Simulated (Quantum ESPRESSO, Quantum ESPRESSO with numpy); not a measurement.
# Band extrema and thermoelectric coefficients of BeS, part 5 of 5

Aim: where do the bands of BeS have their extrema, how heavy are electrons and holes, and what Seebeck coefficient follows?

Quantum ESPRESSO 7.5; DFT LDA, scalar-relativistic, plane waves, PseudoDojo norm-conserving pseudopotentials.

So far. Step 6 (Bands along a path): On this path the gap is indirect, 2.83 eV, with the valence top at Γ and the conduction bottom at X. The least direct gap is 5.51 eV. Step 7 (Curvature at the band edges): The refined gap is 2.830 eV, within a few meV of the value on the ground-state mesh. The valence top is threefold here, which spin–orbit coupling would split.

The database entry behind the starting cell differs from later determinations by our own check (0.1 to 0.3 % short, probably kX units), so it need not match the best structure at ambient conditions.

## (8) Transport from the interpolated bands

The bands are interpolated by star functions and summed on a fine mesh. With rigid bands and one relaxation time τ, the Seebeck coefficient is free of τ and the conductivities scale with it.

This step: DFT LDA, scalar-relativistic, plane waves, PseudoDojo norm-conserving pseudopotentials (Quantum ESPRESSO with numpy post-processing).

This step gave:

```
hole density-of-states mass at 300 K     : 1.99 m_e, all valleys
electron density-of-states mass at 300 K : 0.806 m_e, all valleys; rough where light
gap used                                 : 2.830 eV
```

Rigid bands, constant relaxation time; rows that the mesh does not resolve are left out; x, y and z agree. Transport, by row, the first 40 of 48 rows:

| T (K) | doping (cm^-3, + holes) | mu - E_VBM (eV) | S x (uV/K) | sigma/tau x (1/(Ω m s)) | kappa_e/tau x (W/(m K s)) | S² sigma/tau x (W/(m K² s)) | R_H, B along z (cm³/C) | Lorenz number (1e-8 V²/K²) | conductivity mass (m_e) | minority/majority carriers | mean S with tau ~ 1/DOS (uV/K) |
| --- | --- | --- | --- | --- | --- | --- | --- | --- | --- | --- | --- |
| 300 | -1.00e21 | 3.239 | -25.4 | 6.67e19 | 4.83e14 | 4.29e10 | -0.00565 | 2.41 | 0.422 | 2.80e-56 | -11.6 |
| 300 | -3.00e20 | 3.019 | -56.6 | 2.19e19 | 1.51e14 | 7.02e10 | -0.0191 | 2.3 | 0.386 | 4.60e-52 | -37 |
| 300 | -1.00e20 | 2.918 | -107.8 | 7.46e18 | 4.78e13 | 8.67e10 | -0.0577 | 2.14 | 0.378 | 6.70e-50 | -75.5 |
| 300 | -3.00e19 | 2.857 | -187.8 | 2.28e18 | 1.36e13 | 8.03e10 | -0.192 | 1.98 | 0.371 | 2.30e-48 | -144.4 |
| 300 | -1.00e19 | 2.82 | -273.8 | 7.66e17 | 4.41e12 | 5.74e10 | -0.577 | 1.92 | 0.368 | 3.00e-47 | -225.2 |
| 300 | -3.00e18 | 2.785 | -374.3 | 2.31e17 | 1.31e12 | 3.23e10 | -1.92 | 1.89 | 0.366 | 3.80e-46 | -323.3 |
| 300 | -1.00e18 | 2.756 | -468 | 7.70e16 | 4.35e11 | 1.69e10 | -5.77 | 1.88 | 0.366 | 3.50e-45 | -416.3 |
| 300 | -1.00e17 | 2.696 | -666 | 7.70e15 | 4.35e10 | 3.42e9 | -57.7 | 1.88 | 0.366 | 3.60e-43 | -613.9 |
| 300 | 1.00e17 | 0.1696 | 797.7 | 4.76e15 | 2.44e10 | 3.03e9 | 53.3 | 1.71 | 0.592 | 3.60e-43 | 741 |
| 300 | 1.00e18 | 0.11 | 599.3 | 4.76e16 | 2.44e11 | 1.71e10 | 5.32 | 1.71 | 0.592 | 3.60e-45 | 542.9 |
| 300 | 3.00e18 | 0.0814 | 504.8 | 1.43e17 | 7.33e11 | 3.64e10 | 1.77 | 1.71 | 0.592 | 4.00e-46 | 448.9 |
| 300 | 1.00e19 | 0.0495 | 401.6 | 4.76e17 | 2.45e12 | 7.68e10 | 0.53 | 1.71 | 0.592 | 3.50e-47 | 347.4 |
| 300 | 3.00e19 | 0.019 | 308.3 | 1.43e18 | 7.38e12 | 1.36e11 | 0.175 | 1.72 | 0.591 | 3.60e-48 | 258.8 |
| 300 | 1.00e20 | -0.019 | 208.5 | 4.76e18 | 2.52e13 | 2.07e11 | 0.0513 | 1.76 | 0.593 | 2.40e-49 | 170.7 |
| 300 | 3.00e20 | -0.0669 | 124.1 | 1.40e19 | 8.16e13 | 2.15e11 | 0.0164 | 1.95 | 0.605 | 1.30e-50 | 97.2 |
| 300 | 1.00e21 | -0.1628 | 60.4 | 4.31e19 | 2.95e14 | 1.57e11 | 0.00474 | 2.29 | 0.654 | 9.40e-53 | 38 |
| 600 | -1.00e21 | 3.232 | -51.1 | 6.62e19 | 9.24e14 | 1.73e11 | -0.00563 | 2.33 | 0.426 | 1.60e-28 | -25.9 |
| 600 | -3.00e20 | 3.007 | -104.9 | 2.16e19 | 2.73e14 | 2.38e11 | -0.0191 | 2.11 | 0.392 | 4.00e-26 | -72 |
| 600 | -1.00e20 | 2.894 | -177.8 | 7.36e18 | 8.65e13 | 2.33e11 | -0.0576 | 1.96 | 0.383 | 1.10e-24 | -136.2 |
| 600 | -3.00e19 | 2.81 | -272.1 | 2.23e18 | 2.52e13 | 1.65e11 | -0.192 | 1.89 | 0.379 | 1.80e-23 | -224.9 |
| 600 | -1.00e19 | 2.747 | -363.7 | 7.45e17 | 8.32e12 | 9.86e10 | -0.576 | 1.86 | 0.378 | 1.90e-22 | -314.5 |
| 600 | -3.00e18 | 2.682 | -466.4 | 2.24e17 | 2.49e12 | 4.87e10 | -1.92 | 1.85 | 0.378 | 2.20e-21 | -416.4 |
| 600 | -1.00e18 | 2.625 | -560.8 | 7.47e16 | 8.28e11 | 2.35e10 | -5.76 | 1.85 | 0.377 | 2.00e-20 | -510.5 |
| 600 | -1.00e17 | 2.505 | -759 | 7.47e15 | 8.28e10 | 4.30e9 | -57.6 | 1.85 | 0.377 | 2.00e-18 | -708.7 |
| 600 | 1.00e17 | 0.3983 | 878.5 | 4.54e15 | 4.67e10 | 3.51e9 | 49.9 | 1.71 | 0.62 | 2.00e-18 | 835.3 |
| 600 | 1.00e18 | 0.2792 | 680.1 | 4.54e16 | 4.67e11 | 2.10e10 | 4.99 | 1.71 | 0.62 | 2.00e-20 | 637 |
| 600 | 3.00e18 | 0.2222 | 585.5 | 1.36e17 | 1.40e12 | 4.67e10 | 1.66 | 1.71 | 0.621 | 2.20e-21 | 542.4 |
| 600 | 1.00e19 | 0.1594 | 481.9 | 4.54e17 | 4.68e12 | 1.05e11 | 0.499 | 1.72 | 0.621 | 2.00e-22 | 439.1 |
| 600 | 3.00e19 | 0.1012 | 387.8 | 1.36e18 | 1.41e13 | 2.04e11 | 0.166 | 1.73 | 0.622 | 2.10e-23 | 345.6 |
| 600 | 1.00e20 | 0.0337 | 285.8 | 4.51e18 | 4.76e13 | 3.68e11 | 0.0494 | 1.76 | 0.625 | 1.70e-24 | 245.5 |
| 600 | 3.00e20 | -0.0378 | 196.4 | 1.33e19 | 1.48e14 | 5.13e11 | 0.0163 | 1.85 | 0.635 | 1.40e-25 | 159.1 |
| 600 | 1.00e21 | -0.1501 | 112.1 | 4.22e19 | 5.22e14 | 5.31e11 | 0.00479 | 2.06 | 0.667 | 5.00e-27 | 79.4 |
| 900 | -1.00e21 | 3.222 | -75.9 | 6.53e19 | 1.31e15 | 3.77e11 | -0.0056 | 2.23 | 0.431 | 3.80e-19 | -41.5 |
| 900 | -3.00e20 | 2.987 | -143.5 | 2.12e19 | 3.81e14 | 4.36e11 | -0.019 | 2 | 0.4 | 2.60e-17 | -102.7 |
| 900 | -1.00e20 | 2.854 | -224.9 | 7.20e18 | 1.23e14 | 3.64e11 | -0.0574 | 1.89 | 0.391 | 4.40e-16 | -178.9 |
| 900 | -3.00e19 | 2.743 | -323.4 | 2.18e18 | 3.62e13 | 2.28e11 | -0.192 | 1.84 | 0.388 | 6.10e-15 | -274.4 |
| 900 | -1.00e19 | 2.653 | -416.5 | 7.28e17 | 1.20e13 | 1.26e11 | -0.575 | 1.83 | 0.387 | 5.80e-14 | -366.5 |
| 900 | -3.00e18 | 2.558 | -519.6 | 2.19e17 | 3.59e12 | 5.90e10 | -1.92 | 1.83 | 0.387 | 6.60e-13 | -469.3 |
| 900 | -1.00e18 | 2.472 | -614.1 | 7.29e16 | 1.20e12 | 2.75e10 | -5.75 | 1.82 | 0.387 | 6.00e-12 | -563.7 |
| 900 | -1.00e17 | 2.293 | -812.5 | 7.29e15 | 1.20e11 | 4.81e9 | -57.5 | 1.82 | 0.387 | 6.00e-10 | -762 |

Mean of the diagonal. The Seebeck coefficient by p-type doping:

| p-type doping (cm^-3) | 300 K (μV/K) | 600 K (μV/K) | 900 K (μV/K) |
| --- | --- | --- | --- |
| 1.0e17 | 798 | 878 | 929 |
| 1.0e18 | 599 | 680 | 730 |
| 3.0e18 | 505 | 586 | 636 |
| 1.0e19 | 402 | 482 | 532 |
| 3.0e19 | 308 | 388 | 438 |
| 1.0e20 | 208 | 286 | 335 |
| 3.0e20 | 124 | 196 | 244 |
| 1.0e21 | 60.4 | 112 | 152 |

Table of density of states by energy, zero at the valence-band maximum; read off at these points:

| energy (eV) | density of states (states/eV/cell) |
| --- | --- |
| -1.48 | 1.42 |
| -1.40 | 1.42 |
| -1.20 | 1.36 |
| -1.00 | 0.959 |
| -0.80 | 0.764 |
| -0.60 | 0.552 |
| -0.40 | 0.429 |
| -0.20 | 0.28 |
| 0.00 | 0.013 |
| 0.20 | 0 |
| 0.40 | 0 |
| 0.60 | 0 |
| 0.80 | 0 |
| 1.00 | 0 |
| 1.20 | 0 |
| 1.40 | 0 |
| 1.60 | 0 |
| 1.80 | 0 |
| 2.00 | 0 |
| 2.20 | 0 |
| 2.40 | 0 |
| 2.60 | 0 |
| 2.80 | 0 |
| 3.00 | 0.072 |
| 3.20 | 0.111 |
| 3.40 | 0.158 |
| 3.60 | 0.179 |
| 3.80 | 0.192 |
| 4.00 | 0.271 |
| 4.20 | 0.385 |

Settings: bands on 22×22×22 points, 2036 star functions (5 a point), sums on 120×120×120; no shift of the gap.

The thermal density-of-states mass of electrons, 0.81 mₑ, agrees with 0.82 mₑ from the curvature and the valley count.

## (9) Summary of results

```yaml
gap: 2.830 eV, indirect
valence_band_maximum: Γ
conduction_band_minimum: X
electron_masses_m: 0.276, 0.276, 0.796
electron_valleys: 3
hole_masses_along_100_from_the_top_branch_down_m: 0.528, 0.528, 0.338
hole_masses_along_111_from_the_top_branch_down_m: 1.27, 1.27, 0.193
seebeck_coefficient_at_300_k_n_type_1e19_cm_minus3_x_y_z: -274, -274, -274 µV/K
seebeck_coefficient_at_300_k_p_type_1e19_cm_minus3_x_y_z: 402, 402, 402 µV/K
```

What this shows: BeS has an indirect gap of 2.83 eV at this level, from Γ to X, with conductivity masses of 0.35 mₑ (from the curvature) for electrons and 0.59 mₑ (thermal average) for holes. The conduction valley is anisotropic: its heaviest mass is 2.9 times its lightest. The valence top is 3-fold degenerate, so holes have several branches whose masses depend on direction. At 1e20 cm⁻³ and 300 K the power factor over τ is larger for holes, by a factor of 2.4; equal relaxation times are assumed, which favours heavy bands. Between 1e17 and 1e18 cm⁻³ the Seebeck coefficient of holes falls by 198 µV/K, the (k/e) ln 10 = 198 µV/K a decade of a non-degenerate gas. Semilocal functionals usually give gaps that are too small, and light masses that are too light along with them. Without spin–orbit coupling the valence top is threefold; the coupling would split off one band and change the heavy-hole masses.

Measured cost of this study's runs, whether or not they are used above (Quantum ESPRESSO's pw.x, LDA, BeS, 2 atoms, cutoff 88 Ry), all on 4 MPI ranks of Arm Neoverse V2, shared host:

| run | k-mesh | dense mesh | runs | wall time |
| --- | --- | --- | --- | --- |
| SCF | 6×6×6 | – | 1 | 1.9 s |
| cell relaxation | 8×8×8 | – | 1 | 13 s |
| SCF | 8×8×8 | – | 1 | 3.7 s |
| states at fixed density | 22×22×22 | 22×22×22 | 1 | 32 s |
| bands at fixed density | – | – | 2 | 5.2 to 11 s each |

Each time is that of one step. Some steps read the files of earlier runs, which need not all be listed here.

[Launcher and loader lines and one remark on files are left out of these logs.]

[Logs are printed without paths, hosts, clocks, repeated set-up lines and the standing remarks that a program may print on its own settings, such as how far it seeks lower states.]

[Hosts, paths, dates, database ids (printed as entryN), source tags and the programs' standing remarks are cut or masked in the printed files.]
